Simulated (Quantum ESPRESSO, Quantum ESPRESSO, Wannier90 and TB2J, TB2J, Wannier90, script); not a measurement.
## MnAu2: a test of exchange couplings that could not be completed

Aim: exchange couplings of MnAu2 from a Wannier model, and a test of them on the energies of other orders.

Method: PBE, plane waves, collinear spins, in Quantum ESPRESSO, Wannier90 and TB2J.

This is a report of a sequence of runs, with most program output left out.

The database entry behind the starting cell differs from later determinations by our own check (an axis about 1.9 % short against later determinations), so it need not match the best structure at ambient conditions.

## 1. The structure

The structure is tetragonal, space group I4/mmm (No. 139). The conventional cell has a = 3.363 Å, b = 3.363 Å, c = 8.592 Å, α = 90.00°, β = 90.00°, γ = 90.00°. Nearest to Mn lie 10 Au at 2.70 to 3.01 Å. Nearest to Au lie 5 Au at 2.58 to 2.93 Å and 5 Mn at 2.70 to 3.01 Å. Farther neighbours are not listed.

The cell is taken from the Crystallography Open Database. 

## 2. Self-consistent run

Isotropic couplings come from the two spin channels of a collinear state, so this run has no spin–orbit coupling. It also sets the energy scale for the windows.

Starting order: parallel moments.

scf.in reads:

```
&control
  calculation = 'scf', prefix = 'w', outdir = './tmp', pseudo_dir = './pseudo'
/
&system
  ibrav = 0, nat = 3, ntyp = 2
  ecutwfc = 72
  occupations = 'smearing', smearing = 'fd', degauss = 0.003675
  nbnd = 42
  nspin = 2
  starting_magnetization(1) = 0.350
/
&electrons
  conv_thr = 1e-09, mixing_beta = 0.4, mixing_mode = 'plain', electron_maxstep = 100
/
CELL_PARAMETERS angstrom
 -1.68150000 1.68150000 4.29600000
 1.68150000 -1.68150000 4.29600000
 1.68150000 1.68150000 -4.29600000
ATOMIC_SPECIES
 Mn 1.0 Mn.upf
 Au 1.0 Au.upf
ATOMIC_POSITIONS crystal
 Mn 0.00000000 0.00000000 0.00000000
 Au 0.35000000 0.35000000 0.00000000
 Au 0.65000000 0.65000000 0.00000000
K_POINTS automatic
 7 7 7 0 0 0
```

On the command line:

```console
> OMP_NUM_THREADS=1 mpirun -n 4 pw.x -nk 4 -in scf.in > scf.out
```

Run time: 94 s. Hardware: 4 MPI ranks of Arm Neoverse V2, shared host; 6.2 min of CPU time.

Numbers from this step:

```yaml
fermi_energy: 19.26 eV
magnetization: 4.05 μB
absolute_magnetization: 4.32 μB
```

Spin moment in the sphere by atom:

```
atom  spin moment in the sphere (μB)
 Mn1                            3.85
 Au2                            0.08
 Au3                            0.08
```

The run ends ferromagnetic, in the typed pattern.

## 3. Non-self-consistent run

This interface needs every point of a uniform mesh, without symmetry, and many empty states for the outer window.

nscf.in reads:

```
&control
  calculation = 'nscf', prefix = 'w', outdir = './tmp', pseudo_dir = './pseudo', verbosity = 'low'
/
&system
  ibrav = 0, nat = 3, ntyp = 2
  ecutwfc = 72
  occupations = 'smearing', smearing = 'fd', degauss = 0.003675
  nbnd = 68
  nspin = 2
  starting_magnetization(1) = 0.350
  nosym = .true., noinv = .true.
/
&electrons
  conv_thr = 1e-09, mixing_beta = 0.4, mixing_mode = 'plain', electron_maxstep = 100, diago_full_acc = .true.
/
CELL_PARAMETERS angstrom
 -1.68150000 1.68150000 4.29600000
 1.68150000 -1.68150000 4.29600000
 1.68150000 1.68150000 -4.29600000
ATOMIC_SPECIES
 Mn 1.0 Mn.upf
 Au 1.0 Au.upf
ATOMIC_POSITIONS crystal
 Mn 0.00000000 0.00000000 0.00000000
 Au 0.35000000 0.35000000 0.00000000
 Au 0.65000000 0.65000000 0.00000000
K_POINTS crystal
125
 0.0000000000 0.0000000000 0.0000000000 0.00800000
 0.0000000000 0.0000000000 0.2000000000 0.00800000
 0.0000000000 0.0000000000 0.4000000000 0.00800000
 ... (the rest of the uniform mesh)
```

On the command line:

```console
> OMP_NUM_THREADS=1 mpirun -n 4 pw.x -nk 4 -in nscf.in > nscf.out
```

It took 5 min on 4 MPI ranks.

## 4. The interface to Wannier90, spin up

Overlaps and projections are written for Wannier90; the same call with spin_component = 'down' serves the other channel.

pw2wan.in reads:

```
&inputpp
  outdir = './tmp', prefix = 'w', seedname = 'w_up'
  write_mmn = .true., write_amn = .true., spin_component = 'up'
/
```

On the command line:

```console
> OMP_NUM_THREADS=1 mpirun -n 4 pw2wannier90.x -in pw2wan.in > pw2wannier90_up.out
```

The job ended after 51 s (4 MPI ranks).

## 5. A variant

This run tests a mistake that is easy to make.

w_up.win reads:

```
num_wann = 27
num_bands = 56
exclude_bands = 1-12
dis_win_max = 20.26
dis_froz_max = 19.26
dis_num_iter = 100
dis_conv_tol = 1e-7
dis_mix_ratio = 0.8
num_iter = 0
conv_tol = 1e-6
conv_window = 4
num_print_cycles = 50
guiding_centres = true
write_hr = true
write_xyz = true
begin projections
f=0.000000,0.000000,0.000000:s;p;d
f=0.350000,0.350000,0.000000:s;p;d
f=0.650000,0.650000,0.000000:s;p;d
end projections
begin unit_cell_cart
ang
 -1.68150000 1.68150000 4.29600000
 1.68150000 -1.68150000 4.29600000
 1.68150000 1.68150000 -4.29600000
end unit_cell_cart
begin atoms_frac
Mn 0.00000000 0.00000000 0.00000000
Au 0.35000000 0.35000000 0.00000000
Au 0.65000000 0.65000000 0.00000000
end atoms_frac
mp_grid = 5 5 5
begin kpoints
 0.0000000000 0.0000000000 0.0000000000
 0.0000000000 0.0000000000 0.2000000000
 0.0000000000 0.0000000000 0.4000000000
 ... (the rest of the uniform mesh)
end kpoints
```

On the command line:

```console
> OMP_NUM_THREADS=1 wannier90.x w_up > wannier90_bad.out
```

The run ended with an error.

The program's message: “dis_windows: Energy window contains fewer states than number of target WFs”

The fault put into the input: an outer window too narrow for the functions.

The subspace is picked from the outer window, which must hold at least as many states as functions at every k-point. Its top has to go up.

## 6. Wannier90, spin up

The subspace is chosen for smoothness across the zone with the frozen states kept; with no localisation steps the functions are the projections of the trial orbitals on that subspace.

w_up.win, as its differences from that of step 5:

```diff
@@ -3,4 +3,4 @@
 exclude_bands = 1-12
-dis_win_max = 20.26
-dis_froz_max = 19.26
+dis_win_max = 59.67
+dis_froz_max = 21.26
 dis_num_iter = 100
```

On the command line:

```console
> OMP_NUM_THREADS=1 mpirun -n 4 wannier90.x w_up > wannier90_up.out
```

Wannier90's subspace iteration was stopped at its cap, which is common practice; the check of the interpolation is the first test of the model.

Read from the output:

| Property | Result |
| --- | --- |
| gauge-invariant spread | 19.43 Å² |
| diagonal spread | 0.001508 Å² |
| off-diagonal spread | 14.52 Å² |
| total spread | 33.95 Å² |

Interpolated by postw90 (geninterp) along a path through the zone, the model misses the run's bands near the Fermi energy by 25 meV r.m.s. (84 meV at most).

## 7. Wannier90, spin down

w_dn.win is the same file as w_up.win; the overlaps are those of the other spin channel.

On the command line:

```console
> OMP_NUM_THREADS=1 mpirun -n 4 wannier90.x w_dn > wannier90_dn.out
```

This step gave:

```
gauge-invariant spread : 19.90 Å²
diagonal spread        : 0.001054 Å²
off-diagonal spread    : 14.94 Å²
total spread           : 34.84 Å²
```

Interpolated by postw90 (geninterp) along a path through the zone, the model misses the run's bands near the Fermi energy by 16 meV r.m.s. (72 meV at most).

## 8. Couplings by TB2J

On the command line:

```console
> OMP_NUM_THREADS=1 wann2J.py --posfile POSCAR --efermi 19.2622 --kmesh 9 9 9 --elements Mn --prefix_up w_up --prefix_down w_dn --emin -10.9 --nz 60 --rcut 8 --np 1 --output_path TB2J_results > tb2j.out
```

The first shells as TB2J gives them (meV; mean, least and largest), not tested:

```
 pair  distance (Å)  pairs    mean   least  largest
Mn-Mn         3.363      4    9.29    9.29     9.29
Mn-Mn         4.756      4   0.383   0.383    0.383
Mn-Mn         4.910      8    4.17    4.17     4.17
Mn-Mn         6.726      4  -0.241  -0.241   -0.241
Mn-Mn         6.836     16   0.502   0.502    0.502
```

## 9. Order ferro +

order.in reads:

```
&control
  calculation = 'scf', prefix = 'w', outdir = './tmp', pseudo_dir = './pseudo'
/
&system
  ibrav = 0, nat = 3, ntyp = 2
  ecutwfc = 72
  occupations = 'smearing', smearing = 'fd', degauss = 0.003675
  nspin = 2
  starting_magnetization(1) = 0.350
/
&electrons
  conv_thr = 1e-07, mixing_beta = 0.25, mixing_mode = 'local-TF', electron_maxstep = 100
/
CELL_PARAMETERS angstrom
 -1.68150000 1.68150000 4.29600000
 1.68150000 -1.68150000 4.29600000
 1.68150000 1.68150000 -4.29600000
ATOMIC_SPECIES
 Mn 1.0 Mn.upf
 Au 1.0 Au.upf
ATOMIC_POSITIONS crystal
 Mn 0.00000000 0.00000000 0.00000000
 Au 0.35000000 0.35000000 0.00000000
 Au 0.65000000 0.65000000 0.00000000
K_POINTS automatic
 13 13 13 0 0 0
```

On the command line:

```console
> OMP_NUM_THREADS=1 mpirun -n 4 pw.x -nk 4 -in order.in > order.out
```

The job ended after 5.2 min (4 MPI ranks).

The run ends ferromagnetic, with a largest moment of 3.85 μB and 0.006 eV an atom from the first run.

## 10. Order antiferro q=(0,1/2,0) +−

order.in reads:

```
&control
  calculation = 'scf', prefix = 'w', outdir = './tmp', pseudo_dir = './pseudo'
/
&system
  ibrav = 0, nat = 6, ntyp = 3
  ecutwfc = 72
  occupations = 'smearing', smearing = 'fd', degauss = 0.003675
  nspin = 2
  starting_magnetization(1) = 0.350
  starting_magnetization(2) = -0.350
/
&electrons
  conv_thr = 1e-07, mixing_beta = 0.25, mixing_mode = 'local-TF', electron_maxstep = 100
/
CELL_PARAMETERS angstrom
 -1.68150000 1.68150000 4.29600000
 3.36300000 -3.36300000 8.59200000
 1.68150000 1.68150000 -4.29600000
ATOMIC_SPECIES
 Mn1 1.0 Mn.upf
 Mn2 1.0 Mn.upf
 Au 1.0 Au.upf
ATOMIC_POSITIONS crystal
 Mn1 0.00000000 0.00000000 0.00000000
 Mn2 0.00000000 0.50000000 0.00000000
 Au 0.35000000 0.17500000 0.00000000
 Au 0.35000000 0.67500000 0.00000000
 Au 0.65000000 0.32500000 0.00000000
 Au 0.65000000 0.82500000 0.00000000
K_POINTS automatic
 14 7 14 0 0 0
```

Elapsed: 34 min, on 4 MPI ranks.

The run was cut off at its time limit.

## 11. Order antiferro q=(1/2,1/2,1/2) +−

order.in reads:

```
&control
  calculation = 'scf', prefix = 'w', outdir = './tmp', pseudo_dir = './pseudo'
/
&system
  ibrav = 0, nat = 6, ntyp = 3
  ecutwfc = 72
  occupations = 'smearing', smearing = 'fd', degauss = 0.003675
  nspin = 2
  starting_magnetization(1) = 0.350
  starting_magnetization(2) = -0.350
/
&electrons
  conv_thr = 1e-07, mixing_beta = 0.25, mixing_mode = 'local-TF', electron_maxstep = 100
/
CELL_PARAMETERS angstrom
 -3.36300000 3.36300000 8.59200000
 0.00000000 0.00000000 8.59200000
 0.00000000 3.36300000 0.00000000
ATOMIC_SPECIES
 Mn1 1.0 Mn.upf
 Mn2 1.0 Mn.upf
 Au 1.0 Au.upf
ATOMIC_POSITIONS crystal
 Mn1 0.00000000 0.00000000 0.00000000
 Mn2 0.50000000 0.00000000 0.00000000
 Au 0.00000000 0.35000000 0.00000000
 Au 0.50000000 0.35000000 0.00000000
 Au 0.00000000 0.65000000 0.00000000
 Au 0.50000000 0.65000000 0.00000000
K_POINTS automatic
 10 10 20 0 0 0
```

Run time: 20 min. Hardware: 4 MPI ranks.

The run was cut off at its time limit.

## 12. Summary of results

```
test of the couplings : not completed
```

What this shows: Fewer than two orders converged with their typed signs and full moments, so there is no difference of energies to predict.

[Logs and program files are shortened in this print: banners, set-up blocks, solver, clock and traceback lines can be left out without a mark of their own.]

[Logs are printed without paths, hosts, clocks, repeated set-up lines and the standing remarks that a program may print on its own settings, such as how far it seeks lower states.]

[Hosts, paths, dates, database ids (printed as entryN), source tags and the programs' standing remarks are cut or masked in the printed files.]

[Where a cell is said to come from a database of computed structures, the database is the Materials Project.]

[Lattice constants of own cells that a recipe calls measured were typed without a cited source.]

[This study's Quantum ESPRESSO runs used version 7.5.]
